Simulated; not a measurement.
**Quasiparticle gap of RbCaH3 (Pm-3m)**

Aim: the quasiparticle gap of RbCaH3 (Pm-3m), starting from PBE.

Main program and level: unnamed code; PBE, then G0W0 on it, plane waves, PAW.

### 1. Starting point

The structure is cubic, space group Pm-3m (No. 221). Conventional cell: a = 4.547 Å, b = 4.547 Å, c = 4.547 Å, α = 90.00°, β = 90.00°, γ = 90.00°. Nearest to Rb lie 12 H at 3.22 Å. Nearest to Ca lie 6 H at 2.27 Å. Nearest to H lie 2 Ca at 2.27 Å and 8 H at 3.22 Å and 4 Rb at 3.22 Å. Farther neighbours are not listed.

Coordinates:

```cif
data_structure
_symmetry_space_group_name_H-M 'Pm-3m'
_symmetry_Int_Tables_number 221
_cell_length_a 4.5470
_cell_length_b 4.5470
_cell_length_c 4.5470
_cell_angle_alpha 90.000
_cell_angle_beta 90.000
_cell_angle_gamma 90.000
_cell_volume 94.01
loop_
_atom_site_label
_atom_site_type_symbol
_atom_site_symmetry_multiplicity
_atom_site_Wyckoff_symbol
_atom_site_fract_x
_atom_site_fract_y
_atom_site_fract_z
_atom_site_occupancy
Rb1 Rb 1 a 0.00000 0.00000 0.00000 1
Ca1 Ca 1 b 0.50000 0.50000 0.50000 1
H1 H 3 c 0.00000 0.50000 0.50000 1
```

The cell and positions come from the Crystallography Open Database and are kept as given unless a step says otherwise. The default PAW set here is soft_2. Its files were made with PBE.

### 2. The PBE band structure

Levels along a band path and on the mesh show where this functional puts the band edges.

This step: DFT, PBE, plane waves, PAW.

File input.yaml:

```yaml
crystal:
  lattice:
    - [4.547, 0.0, 0.0]
    - [0.0, 4.547, 0.0]
    - [0.0, 0.0, 4.547]
  atoms:
    - { symbol: Rb, position: [0.0, 0.0, 0.0] }
    - { symbol: Ca, position: [0.5, 0.5, 0.5] }
    - { symbol: H, position: [0.0, 0.5, 0.5] }
    - { symbol: H, position: [0.5, 0.0, 0.5] }
    - { symbol: H, position: [0.5, 0.5, 0.0] }
kpoints:
  mp_grid: { grid: [6, 6, 6] }
  band_path:
    path:
      - [[0.0, 0.0, 0.0], [0.0, 0.5, 0.0], [0.5, 0.5, 0.0], [0.0, 0.0, 0.0], [0.5, 0.5, 0.5], [0.0, 0.5, 0.0]]
      - [[0.5, 0.5, 0.5], [0.5, 0.5, 0.0]]
    npoints: 10
hamiltonian:
  xc: pbe
scf:
  occupations: { method: fermi_dirac, width: 0.02 }
  n_extra_bands: 5
output:
  forces: true
  stress: true
  eigenvalues: true
  write_density: true
  write_potential: true
  elf: true
  volumetric_format: npy
```

Launch:

```sh
> dft run input.yaml --threads 3 --pin off --max-ram 64512MiB --backend cuda --events-out ev --progress --plain --runs-dir out --devices 1 --max-vram 24GiB  # rebuilt from the run's record
```

Numbers of over 12 decimals in the logs are rounded to 6 here.

What it wrote:

```text
scf.n_extra_bands = 5 over 11 filled bands (N_el = 22.0): the run solves 16 bands
GPUs: using 1 of 1 available (devices: 1).
Engine: dft, x86_64-unknown-linux-gnu
Pseudopotentials: kind: paw
Pseudopotential: Rb, paw, valence charge 9, recommended cutoff 420 eV (normal), Rb.paw
Pseudopotential: Ca, paw, valence charge 10, recommended cutoff 420 eV (normal), Ca.paw
Pseudopotential: H, paw, valence charge 1, recommended cutoff 420 eV (normal), H.paw
Functional definition: PBE
  parameter kappa = 0.804
  parameter beta = 0.066725
  exchange = pbe_x(kappa = kappa, mu = beta*pi^2/3)
  correlation = pbe_c(beta = beta)
device memory: the entry about to start is reckoned to put 0.9 GiB on a device that reports 77.4 GiB free (of which the cap on the GPU budget leaves the run 24.0 GiB)
GPU FFT provider: cuFFT
GPU libraries: cuBLAS 13.8.2, cuFFT 12.4.0, cuSOLVER 12.3.4
Crystal: 5 atoms, lattice volume = 94.010 Å³
Basis set: ecut = 420 eV, 1839 PW (Γ), exchange–correlation on 64×64×64 points (8 copies of the dense FFT grid, shifted against one another)
Bands: 16, of which v1, the nominal top of the filled ones, is band 11 counted from 1 (10 counted from 0)
Symmetry: 48 space group operations
Space group: Pm-3m (ITA 221), of the structure as read, at distance tolerance 4.5e-5 Å
k-points: 20 of 216
Non-local potential: Rb, projectors of the file, l = 0: 3, l = 1: 2, l = 2: 2
Non-local potential: Ca, projectors of the file, l = 0: 3, l = 1: 2, l = 2: 2
Non-local potential: H, projectors of the file, l = 0: 2, l = 1: 1
PAW form: soft (Blöchl's): semilocal exchange-correlation on the pseudo side does not see the compensation charge
PAW one-centre angular grid: Rb, 110 points (default); XC on 64 Gauss nodes
PAW one-centre angular grid: Ca, 110 points (default); XC on 64 Gauss nodes
PAW one-centre angular grid: H, 110 points (default); XC on 64 Gauss nodes
Initial density: superposition of atomic densities (neutral atoms: chi_scale 0, normalization atom), corrected by the library's trained network
Initial wavefunctions: pseudopotential atomic-orbital guess
GPU buffer pool allocated for 32768 grid points (all kernels)
GPU transforms: local potential and band sums: pruned to the plane-wave sphere, on 32×32×32
Functional: x = pbe(κ = 0.804, μ = 0.219515), c = pbe(β = 0.066725)
SCF iter   1: F=—  HF=-5133.748872 eV  |F-HF|=—  |Δ(HF+E_count)|=         —  Δρ=9.27e-4  dr2=1.26e-3  ethr=1.77e-3  ⟨swp⟩=8.5  Hψ=2254  notcnv=0
preconditioner: auto → Resta (q_TF=auto, 2.142 Å⁻¹)  ε∞=2.6  [insulator: Δε(μ)=3.267 eV  Ē_g=10.596 eV  σ=0.020 eV  W_gap=1.00  n_scr=18 (ndim 8)  ℏωp=13.3 eV  f_vac=0.000  D(μ)=0.00/eV (n_scr^D=0)  ε∞_Penn≈2.6]
SCF iter   2: F=—  HF=-5133.749293 eV  |F-HF|=—  |Δ(HF+E_count)|=   4.21e-4  Δρ=4.88e-4  dr2=2.29e-4  ethr=5.74e-6  ⟨swp⟩=2.7  Hψ=762  notcnv=0  defer=19
SCF iter   3: F=—  HF=-5133.749361 eV  |F-HF|=—  |Δ(HF+E_count)|=   6.86e-5  Δρ=1.19e-4  dr2=1.44e-5  ethr=1.04e-6  ⟨swp⟩=2.0  Hψ=360  notcnv=0  defer=19
SCF iter   4: F=—  HF=-5133.749499 eV  |F-HF|=—  |Δ(HF+E_count)|=   1.38e-4  Δρ=2.41e-5  dr2=8.67e-7  ethr=6.56e-8  ⟨swp⟩=2.0  Hψ=360  notcnv=0  defer=19
iter 5 did not close the SCF: its close was put off for the readings that it lacked (scf_convergence_deferred on its scf_iter line)
SCF iter   5: F=-5133.749500 eV  HF=-5133.749500 eV  |F-HF|=3.20e-8  |Δ(HF+E_count)|=   6.12e-7  Δρ=4.30e-6  dr2=2.58e-8  ethr=3.94e-9  ⟨swp⟩=2.0  Hψ=482  notcnv=0  defer=19
SCF iter   6: F=-5133.749500 eV  HF=-5133.749500 eV  |F-HF|=2.40e-9  |Δ(HF+E_count)|=   3.89e-8  Δρ=1.37e-6  dr2=1.16e-9  ethr=1.17e-10  ⟨swp⟩=10.1  Hψ=2273  notcnv=0
SCF 1 converged in 6 iterations: F = -5133.749500 eV  dr2 = 1.16e-9
  greatest PAW one-centre occupation: 0.995 electrons in one spin orbital (limit 2), on the Ca atom at site 1 (counted from 0), in its partial waves of l = 0
device memory: the entry about to start is reckoned to put 1.3 GiB on a device that reports 75.1 GiB free (of which the cap on the GPU budget leaves the run 24.0 GiB)
NSCF: frozen V_eff on 62 k-points, pencils in batches of 32, up to order 72
SCF converged after 6 iterations
Free energy (F): -5133.749500 eV
Harris-Foulkes:  -5133.749500 eV  (|F-HF|=2.40e-9)
Internal energy: -5133.749500 eV  (E = F + TS)
E sigma→0 (E₀):  -5133.749500 eV
Fermi energy:    3.639875 eV
--- Per-component energies (eV) ---
  E_band       = -260.967303
  E_kinetic    = 510.498108
  E_local      = -1418.982028  (includes V_loc(G=0)·N_el)
  E_nonlocal   = 240.599977
  E_hartree    = 426.815131
  E_xc         = -295.332096
  E_vxc        = -343.548946  (∫ρ·V_xc dr)
  E_paw        = -3477.677806  (= ΣΔE_a)
  E_vpaw       = -103.161112  (= ΣTr[D̂ρ^β])
  E_aug_tail   = -0.003438  (compensation charges beyond the density's cutoff)
  E_ewald      = -1119.667348
  E_smearing   = -0.000000  (= −TS)
  E_closure    = 0.000000  (closes the sum)
  Σ components = -5133.749500   (vs F -5133.749500, Δ=0.00e0)
--- Forces (eV/Å), atoms counted from 1 ---
  atom   1  Rb    -0.00000000    -0.00000000    -0.00000000
  atom   2  Ca     0.00000000     0.00000000    -0.00000000
  atom   3  H     -0.00000000     0.00000000     0.00000000
  atom   4  H     -0.00000000    -0.00000000     0.00000000
  atom   5  H     -0.00000000     0.00000000     0.00000000
  max |Σ_I F_I| component: 3.48e-27 eV/Å
--- Stress (GPa, compression-positive) ---
       -0.117146       0.000000       0.000000
        0.000000      -0.117146       0.000000
        0.000000       0.000000      -0.117146
  P = ⅓ Tr σ = -0.1171 GPa (-1.171 kbar)
--- Band table (eV; the first three rows and the last of 20) ---
  k-point 0: bands = [... 7 lower, -7.3382, -0.6736, 1.6455, 1.6455, 8.1865, 8.1865, 8.1865, 9.5347, ... 1 higher]
  k-point 1: bands = [... 7 lower, -7.3352, -0.4550, 1.6681, 1.6979, 8.0438, 8.0438, 8.2515, 8.6113, ... 1 higher]
  k-point 2: bands = [... 7 lower, -7.3292, 0.0987, 1.5727, 1.8095, 7.8064, 7.8064, 8.0142, 8.2930, ... 1 higher]
  k-point 19: bands = [... 7 lower, -7.4557, 1.8076, 1.8076, 1.8076, 6.5216, 6.5216, 6.5216, 7.8657, ... 1 higher]
```

Run time: 9.3 s. Hardware: 1 × NVIDIA H100 80GB HBM3 (shared by 3 runs) with 3 threads of AMD EPYC 7R13 (Zen 3), shared host; peak memory 0.98 GiB; 3.6 s of CPU time.

In the SCF lines HF is the Harris–Foulkes energy and dr2 the Hartree energy of the density residual, in eV; the loop may stop once dr2 is under the threshold and the program's other checks hold. Hψ counts applications of the Hamiltonian.

Numbers from this step:

- pressure: -0.1171 GPa
- filled bands: 11
- gap: 3.281 eV
- valence top at: M
- conduction bottom at: M
- least direct gap: 3.281 eV

Over mesh and path the gap is 3.281 eV, direct, at k = (0.500, 0.500, 0.000).

The electronic bands at the labelled points (eV, zero at the top of the highest nominally filled band):

```csv
point,band 8,band 9,band 10,band 11,band 12,band 13,band 14,band 15
Γ,-9.33,-2.66,-0.34,-0.34,6.20,6.20,6.20,7.54
halfway,-9.32,-2.19,-0.34,-0.24,5.93,5.93,6.21,6.33
X,-9.32,-1.45,-0.65,-0.12,5.72,5.72,5.99,6.27
halfway,-9.31,-1.24,-0.36,-0.11,4.15,5.41,5.50,6.06
M,-9.30,-1.09,0.00,0.00,3.28,5.14,5.14,5.87
halfway,-9.31,-1.80,-0.26,-0.18,4.71,5.61,5.85,6.05
Γ,-9.33,-2.66,-0.34,-0.34,6.20,6.20,6.20,7.54
halfway,-9.39,-1.44,-0.17,-0.17,4.41,5.10,5.10,6.88
R,-9.45,-0.18,-0.18,-0.18,4.53,4.53,4.53,5.88
halfway,-9.38,-0.94,-0.22,-0.16,4.18,4.74,5.02,6.28
X,-9.32,-1.45,-0.65,-0.12,5.72,5.72,5.99,6.27
jump to R,-9.45,-0.18,-0.18,-0.18,4.53,4.53,4.53,5.88
halfway,-9.37,-0.69,-0.09,-0.09,3.85,4.79,4.79,6.02
M,-9.30,-1.09,0.00,0.00,3.28,5.14,5.14,5.87
```

The electronic bands as a text plot (rows in eV, shown from -8.0 to 6.3 only):

```
    6.0 |++++++++++++++++++++++++++++++      ++++++    ++++++++++
    5.4 |        +++++++++++++++     ++++            ++++       +
    4.8 |         +          +         + ++++++++++++++   ++++++
    4.2 |          +      +++           ++++++  ++++++     ++
    3.6 |           +++ ++                                   ++++
    3.0 |              +
    2.4 |
    1.8 |
    1.2 |
    0.6 |
    0.0 |   *******************      ****************************
   -0.6 |***********           ******      **    *** ***** ***
   -1.2 |       ***********             ***         ******    ***
   -1.8 |    ***           ***         *
   -2.4 |****                 **** ****
   -2.9 |                         *
   -3.5 |
   -4.1 |
   -4.7 |
   -5.3 |
   -5.9 |
   -6.5 |
   -7.1 |
   -7.7 |
         Γ      X      M          Γ            R        X|R     M
```

ELF in the ac plane at fractional y = 0.500, with atoms of Ca and H within 0.2 Å of it. It is the smooth field of the valence electrons, not physical close to the nuclei.

Ten even steps from '_' (0.09 × 1e-1) to '@' (9.93 × 1e-1), each cell a mean:
```
______++@@@@@@@@@@@@%%::____
______::**@@@@@@@@%%++..____
--::____..--------::..__..::
@@##--____..::--::____..++%%
@@@@**__..++####**--__::%%@@
@@@@%%..--%%%%%%%%**::--@@@@
@@@@%%..++%%%%##%%##----@@@@
@@@@%%..==%%%%%%%%##::--@@@@
@@@@##..::**%%%%%%++..--@@@@
@@%%==____::==++--..__..**@@
**==..____........______::++
______..==##%%%%%%**--______
______==%%@@@@@@@@@@##::____
______**@@@@@@@@@@@@@@--____
```
Columns run along a (4.5 Å), rows up along c (4.5 Å). Atoms in or near the plane, at fractional coordinates: Ca at (0.50, 0.50), H at (0.00, 0.50), H at (0.50, 0.00).

Valence density in the ac plane at fractional y = 0.500, with atoms of Ca and H within 0.2 Å of it. It is the smooth field of the valence electrons, not physical close to the nuclei.

Ten steps, logarithmic in the rise over the least value, from '0' (0.0 e/Å³) to '9' (6.4 e/Å³), each cell a mean:
```
00012355421000
00001234321000
00001222211000
11101234321111
32212467642122
54224789863234
65335899974245
54324799863235
33213578742223
21111345421112
10001123210001
00001233221000
00001345421000
00012356531000
```
Columns run along a (4.5 Å), rows up along c (4.5 Å). Atoms in or near the plane, at fractional coordinates: Ca at (0.50, 0.50), H at (0.00, 0.50), H at (0.50, 0.00).

### 3. One-shot GW

G0W0 replaces the xc potential by a self-energy built once from the orbitals of the start. Levels are corrected in the window of bands that the input names, at points of the mesh.

This step: G0W0 on PBE, plane waves, PAW.

input.yaml, the sections that differ from step 2:

```yaml
kpoints:
  mp_grid: { grid: [4, 4, 4] }
scf:
  occupations: { method: fixed }
gw:
  n_empty_bands: 603
  ecut_chi: 200.0
  qp_bands: [v2, c2]
  qp_kpoints: band_edges
  screening: { model: contour_deformation }
# crystal, hamiltonian: as in step 2
# output: removed
```

What it wrote:

```text
GPUs: using 1 of 1 available (devices: 1).
[...]
GPU FFT provider: cuFFT
GPU libraries: cuBLAS 13.8.2, cuFFT 12.4.0, cuSOLVER 12.3.4
Crystal: 5 atoms, lattice volume = 94.010 Å³
Basis set: ecut = 420 eV, 1839 PW (Γ)
Bands: 16, of which v1, the nominal top of the filled ones, is band 11 counted from 1 (10 counted from 0)
Symmetry: 48 space group operations
[...]
k-points: 10 of 64
[...]
GPU buffer pool allocated for 32768 grid points (all kernels)
[...]
SCF iter   1: F=—  HF=-5133.748724 eV  |F-HF|=—  |Δ(HF+E_count)|=         —  Δρ=9.19e-4  dr2=1.05e-3  ethr=1.77e-3  ⟨swp⟩=4.8  Hψ=767  notcnv=0  defer=21
[...]
SCF iter   6: F=-5133.749242 eV  HF=-5133.749242 eV  |F-HF|=1.27e-9  |Δ(HF+E_count)|=   3.85e-8  Δρ=6.22e-7  dr2=3.77e-10  ethr=5.76e-11  ⟨swp⟩=8.1  Hψ=973  notcnv=0
SCF 1 converged in 6 iterations: F = -5133.749242 eV  dr2 = 3.77e-10
[...]
NSCF: frozen V_eff on 10 k-points, pencils in batches of 32, up to order 64
the band table was solved once the SCF had ended and its energy, with any forces and stress, was formed, with the checks that follow a solve (956 applications of the Hamiltonian). They found nothing against the state; the energy, forces and stress were not computed again (output.eigenvalues in the input reference)
[...]
NSCF: frozen V_eff on 10 k-points
G₀W₀ screening: q 1/10
[... further progress lines ...]
SCF converged after 6 iterations
Free energy (F): -5133.749242 eV
[...]
Internal energy: -5133.749242 eV  (E = F + TS)
E sigma→0 (E₀):  -5133.749242 eV
Fermi energy:    1.989825 eV
[...]
--- Band table (eV; the first three rows and the last of 10) ---
  k-point 0: bands = [... 7 lower, -7.3381, -0.6735, 1.6456, 1.6456, 8.1863, 8.1863, 8.1863, 9.5347, ... 1 higher]
  k-point 1: bands = [... 7 lower, -7.3321, -0.2051, 1.6529, 1.7527, 7.9183, 7.9183, 8.2032, 8.3208, ... 1 higher]
  k-point 2: bands = [... 7 lower, -7.3261, 0.5435, 1.3369, 1.8692, 7.7048, 7.7048, 7.9753, 8.2592, ... 1 higher]
  k-point 9: bands = [... 7 lower, -7.4556, 1.8078, 1.8078, 1.8078, 6.5215, 6.5215, 6.5215, 7.8656, ... 1 higher]
--- G₀W₀: contour deformation, 6 samples at zero and on the imaginary axis and 2 off it, 64 q-points, 603 empty bands' worth ---
  eigenvalues of the whole cell's RPA ε∞ on this k-mesh (on a slab, of 1 + 4πα/V) = 2.8757, 2.8757, 2.8757; static W/v taken at q = 0 is 0.347744
  bands read: the sum over 614 bands ends inside a degenerate multiplet in 3 slots, whose members it reads at an even weight; the widest, k=9: bands 613 to 615 (counted from 1) at 2/3 each
  gw.qp_kpoints: band_edges: 10 of 10 stored k-points solved, in 1 pass; an edge of the gap read off the rows below is read off those points alone
    ik  band        ε_KS         Σx   Σc(E_QP)       V_xc       Z   E_QP_lin       E_QP  E_QP is
     0    10      1.6456   -14.4736     2.0864   -10.8717  0.7540     0.0764     0.1301  root
     0    11      1.6456   -14.4736     2.0864   -10.8717  0.7540     0.0764     0.1301  root
     0    12      8.1863    -6.6449    -5.3995   -13.8425  0.7635    10.0763     9.9844  root
     0    13      8.1863    -6.6449    -5.3995   -13.8425  0.7635    10.0763     9.9844  root
     1    10      1.6529   -14.5259     2.1118   -10.8435  0.7567     0.0250     0.0824  root
     1    11      1.7527   -14.5780     2.0522   -11.0183  0.7548     0.1936     0.2451  root
     1    12      7.9183    -6.3700    -5.1986   -13.2742  0.7687     9.7026     9.6239  root
     1    13      7.9183    -6.3700    -5.1986   -13.2742  0.7687     9.7026     9.6239  root
     2    10      1.3369   -13.9928     2.1821   -10.1654  0.7590    -0.3769    -0.3084  root
     2    11      1.8692   -14.7181     2.0227   -11.1954  0.7553     0.3198     0.3693  root
     2    12      7.7048    -6.2264    -5.0800   -12.9528  0.7718     9.4259     9.3512  root
     2    13      7.7048    -6.2264    -5.0800   -12.9528  0.7718     9.4259     9.3512  root
     3    10      1.7302   -14.5042     2.0697   -10.8938  0.7562     0.1355     0.1896  root
     3    11      1.8113   -14.7056     2.0831   -11.0370  0.7588     0.1699     0.2258  root
     3    12      6.7045    -4.9805    -4.0428   -10.0811  0.8013     7.7822     7.7622  root
     3    13      7.6040    -5.8098    -4.8715   -12.2385  0.7800     9.2193     9.1613  root
     4    10      1.6324   -14.3283     2.1087   -10.5713  0.7620    -0.0785    -0.0159  root
     4    11      1.8750   -14.7173     2.0565   -11.1011  0.7579     0.2619     0.3153  root
     4    12      6.1383    -4.7931    -3.8205    -9.5613  0.8077     7.1002     7.0859  root
     4    13      7.3948    -5.7221    -4.7695   -12.0025  0.7827     8.9586     8.9057  root
     5    10      1.9898   -14.9175     2.0987   -11.1468  0.7634     0.2582     0.3178  root
     5    11      1.9898   -14.9175     2.0987   -11.1468  0.7634     0.2582     0.3178  root
     5    12      5.2707    -4.2649    -3.5939    -8.6953  0.8184     6.1168     6.1072  root
     5    13      7.1291    -5.3801    -4.5582   -11.3525  0.7903     8.5850     8.5432  root
     6    10      1.8191   -14.6433     2.0841   -10.9748  0.7584     0.1788     0.2347  root
     6    11      1.8191   -14.6433     2.0841   -10.9748  0.7584     0.1788     0.2347  root
     6    12      6.3987    -4.6240    -3.8956    -9.4904  0.8082     7.3849     7.3695  root
     6    13      7.0863    -5.3075    -4.4030   -11.0047  0.7923     8.4151     8.3805  root
     7    10      1.7677   -14.5298     2.1161   -10.7533  0.7621     0.0454     0.1072  root
     7    11      1.8255   -14.5716     2.0848   -10.9038  0.7580     0.1866     0.2426  root
     7    12      6.1730    -4.7982    -3.9324    -9.7557  0.8064     7.2151     7.1980  root
     7    13      6.7324    -5.1646    -4.1887   -10.5284  0.7980     7.9338     7.9075  root
     8    10      1.8988   -14.6920     2.1237   -10.8976  0.7621     0.1670     0.2281  root
     8    11      1.8988   -14.6920     2.1237   -10.8976  0.7621     0.1670     0.2281  root
     8    12      5.8368    -4.7251    -3.8127    -9.5021  0.8107     6.8155     6.8010  root
     8    13      6.7766    -5.3597    -4.3093   -10.9322  0.7952     8.0709     8.0399  root
     9    10      1.8078   -14.4735     2.1500   -10.6545  0.7606     0.0758     0.1387  root
     9    11      1.8078   -14.4735     2.1500   -10.6545  0.7606     0.0758     0.1387  root
     9    12      6.5215    -5.4440    -4.1675   -10.7956  0.7979     7.7316     7.7057  root
     9    13      6.5215    -5.4440    -4.1675   -10.7956  0.7979     7.7316     7.7057  root
```

Run time: 18 s. Hardware: 1 × NVIDIA H100 80GB HBM3 (shared by 3 runs) with 3 threads; peak memory 1.9 GiB.

This step gave:

* bands summed: 614
* RPA ε∞ on this mesh (eigenvalues): 2.876, 2.876, 2.876
* plane waves in the screening matrix: 619
* q-points in the mesh: 64
* G0W0 gap over the corrected points: 5.738 eV
* k of the valence top: 0, 0, -0.5
* k of the conduction bottom: 0, -0.5, -0.5
* starting gap on the mesh: 3.281 eV
* Z at the valence top: 0.7553
* Z at the conduction bottom: 0.8184
* least direct G0W0 gap over the corrected points: 5.789 eV

Over all 10 irreducible mesh points the G0W0 gap is 5.738 eV, from k = (0.000, 0.000, -0.500) to k = (0.000, -0.500, -0.500). The PBE gap of this run on the mesh is 3.281 eV. Other states bound it: the two that bound the G0W0 gap lie 3.401 eV apart in PBE, so state for state the correction is 5.738 − 3.401 = +2.337 eV, while gap against gap it is 5.738 − 3.281 = +2.457 eV. The start of this run differs from the step before in mesh (6×6×6 and 4×4×4).

Labels follow the order of the start: v1 is the top filled band, c1 the lowest empty one; levels that stay degenerate share a row, the window can cut a multiplet, doubted levels are not marked in this list, bands outside the window were not corrected, and the list may be a part of the corrected levels. Levels before and after the correction, in eV, zero at the valence-band top of each column:

```csv
,conduction bottom,valence top
Kohn-Sham,3.28,0.00
G0W0,5.74,0.00
```

```csv
,level,occupation,energy (eV)
Kohn-Sham,(0 0 -0.5) v2,2,-0.653
Kohn-Sham,(0 0 -0.5) v1,2,-0.121
Kohn-Sham,(0 0 -0.5) c1-c2,0,5.715
Kohn-Sham,(0 -0.5 -0.5) v2-v1,2,0.000
Kohn-Sham,(0 -0.5 -0.5) c1,0,3.281
Kohn-Sham,(0 -0.5 -0.5) c2,0,5.139
G0W0,(0 0 -0.5) v2,2,-0.678
G0W0,(0 0 -0.5) v1,2,0.000
G0W0,(0 0 -0.5) c1-c2,0,8.982
G0W0,(0 -0.5 -0.5) v2-v1,2,-0.052
G0W0,(0 -0.5 -0.5) c1,0,5.738
G0W0,(0 -0.5 -0.5) c2,0,8.174
```

The parts of the quasiparticle energy for the two states that bound the G0W0 gap, in eV on the run's own scale (QP = start + Σx + Σc − Vxc, with Σc at the quasiparticle energy):

```csv
edge,k,band,start,Σx,Σc,Vxc,Z,QP
valence top,"(0.000, 0.000, -0.500)",11,1.869,−14.718,2.023,−11.195,0.755,0.369
conduction bottom,"(0.000, -0.500, -0.500)",12,5.271,−4.265,−3.594,−8.695,0.818,6.107
```

[end of part 1 of 2]

[Paths, hosts, dates, memory and timing lines, banners, echoed tables and standing remarks are left out of the program output.]

[Logs are printed without paths, hosts, clocks, repeated set-up lines and the standing remarks that a program may print on its own settings, such as how far it seeks lower states.]

[Runs of the session that timed out or met a known fault of the program may be left out.]

[Cells called generated may have been cut or substituted from an entry of the Crystallography Open Database or the Materials Project.]

[Hosts, paths, dates, database ids (printed as entryN), source tags and the programs' standing remarks are cut or masked in the printed files.]

[Where an RPA ε∞ is given, it is that of the G0W0 mesh and is not shown converged in it. Names of k-points follow the symmetry that the program found, which can be lower than the space group named. Band edges on a path are those of the sampled points; other points can move an edge, and change direct to indirect where valleys lie close.]

[Hybrid gaps are those of their k-mesh and are not shown converged in it.]
